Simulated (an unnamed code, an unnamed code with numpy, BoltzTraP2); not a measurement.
# CdS (Greenockite): hole mobility, acoustic against temperature, fitted and tested on a withheld row

The database entry behind the starting cell differs from later determinations by our own check (about 0.35 % long), so it need not match the best structure at ambient conditions.

System: CdS (Greenockite), 2 Cd and 2 S in the cell, space group P6_3mc. Cell as run: a = 4.150, b = 4.150, c = 6.737 Å, angles 90.0, 90.0, 120.0°, 4 atoms. From the study “CdS (Greenockite): polar coupling, polarons and model mobilities”.

Method: DFT PBE, scalar-relativistic, plane waves, PAW (unnamed code). Settings shared by all rows: cutoff 420 eV. The relaxation-time mobilities include in-scattering, computed again from the inputs after a first pass without it. The continuum model cannot tell whether a carrier traps itself on a few atoms, as holes do in many halides and oxides. Two models stand side by side: the polaron model dresses the carrier and counts polar modes alone, while the relaxation-time model keeps the bare mass and adds acoustic and impurity scattering, so their mobilities need not agree. Hellwarth's formula also reads low where kT is well under the phonon energy, by about 3kT/2ħω. These are closed-form models on parabolic, isotropic bands, good for trends.

Models at n = N_ionised = 1e16 cm^-3; no intervalley or optical deformation scattering.

Computed values, one withheld:

| temperature (K) | hole mobility, acoustic (cm²/Vs) |
| --- | --- |
| 100 | 3490 |
| 150 | 1900 |
| 200 | 1230 |
| 300 | ? |
| 400 | 436 |
| 500 | 312 |
| 700 | 188 |

What hole mobility, acoustic should the row at temperature = 300 K hold? Fit a suitable law to the other rows.

**Law.** Phonon-limited mobilities often follow a power of the temperature over a limited range, a straight line of ln μ against ln T. Only rows from 200 K up are used. In symbols, ln μ = c0 + c1 ln T, with hole mobility, acoustic in cm²/Vs.

**Fit.** Least squares on 4 rows: the means are 6.01388 for ln T and 6.04295 for ln μ; the sums about the means are Sxx = 0.841449 and Sxy = -1.26127. So c1 = Sxy/Sxx = -1.4989 and c0 = 6.04295 − c1 × 6.01388 = 15.057.

| temperature (K) | ln T | ln μ | computed | fit | computed − fit |
| --- | --- | --- | --- | --- | --- |
| 200 | 5.2983 | 7.1148 | 1230 | 1230.7 | -0.7 |
| 400 | 5.9915 | 6.0776 | 436 | 435.4 | 0.6 |
| 500 | 6.2146 | 5.7430 | 312 | 311.7 | 0.3 |
| 700 | 6.5511 | 5.2364 | 188 | 188.2 | -0.2 |

The exponent is c1 = -1.5, so μ goes as T^-1.5 over this range. This recovers the T^(−3/2) law that the deformation-potential formula has built in.

**Prediction.** At temperature = 300 K, ln T = 5.7038, the fit gives ln μ = 6.5076, so the law predicts 670.2 cm²/Vs. The computed value is 672 cm²/Vs, 1.8 above the prediction (0.3 % of it). The row lies between fitted rows, so this is an interpolation.

Wall times in the study that this comes from, which may hold more runs than are used here (CdS, 4 atoms), all on 2 threads of Intel Xeon Platinum 8488C (Sapphire Rapids), shared host:

| program | run | level | k-mesh | cutoff | dense mesh | runs | wall time |
| --- | --- | --- | --- | --- | --- | --- | --- |
| unnamed code | SCF | PBE | 6×6×4 | 420 eV | – | 1 | 1.7 s |
| unnamed code | relaxation of atoms | PBE | 9×9×4 | 420 eV | – | 1 | 11 s |
| unnamed code | SCF, dense-mesh levels and bands, from a saved state | PBE | 9×9×4 | 420 eV | 18×18×10 | 1 | 23 s |
| unnamed code | SCF and states at listed k-points, from a saved state | PBE | 9×9×4 | 420 eV | – | 1 | 11 s |
| BoltzTraP2 | BoltzTraP2 interpolation and integration | PBE | – | – | 18×18×10 | 1 | 6.4 s |
| unnamed code | relaxation of atoms and states at listed k-points | PBE | 6×6×4 | 420 eV | – | 6 | 3.6 to 10 s each |
| unnamed code | DFPT phonons | PBE | 9×9×4 | 420 eV | – | 1 | 2 min |
| unnamed code | SCF | PBE, spin-orbit | 9×9×4 | 420 eV | – | 1 | 19 s |
| unnamed code | SCF, dense-mesh levels and bands, from a saved state | PBE, spin-orbit | 9×9×4 | 420 eV | 18×18×8 | 1 | 2 min |
| unnamed code | SCF and states at listed k-points, from a saved state | PBE, spin-orbit | 9×9×4 | 420 eV | – | 1 | 68 s |
| BoltzTraP2 | BoltzTraP2 interpolation and integration | PBE, spin-orbit | – | – | 18×18×8 | 1 | 4.7 s |

[Hosts, paths, dates, database ids (printed as entryN), source tags and the programs' standing remarks are cut or masked in the printed files.]
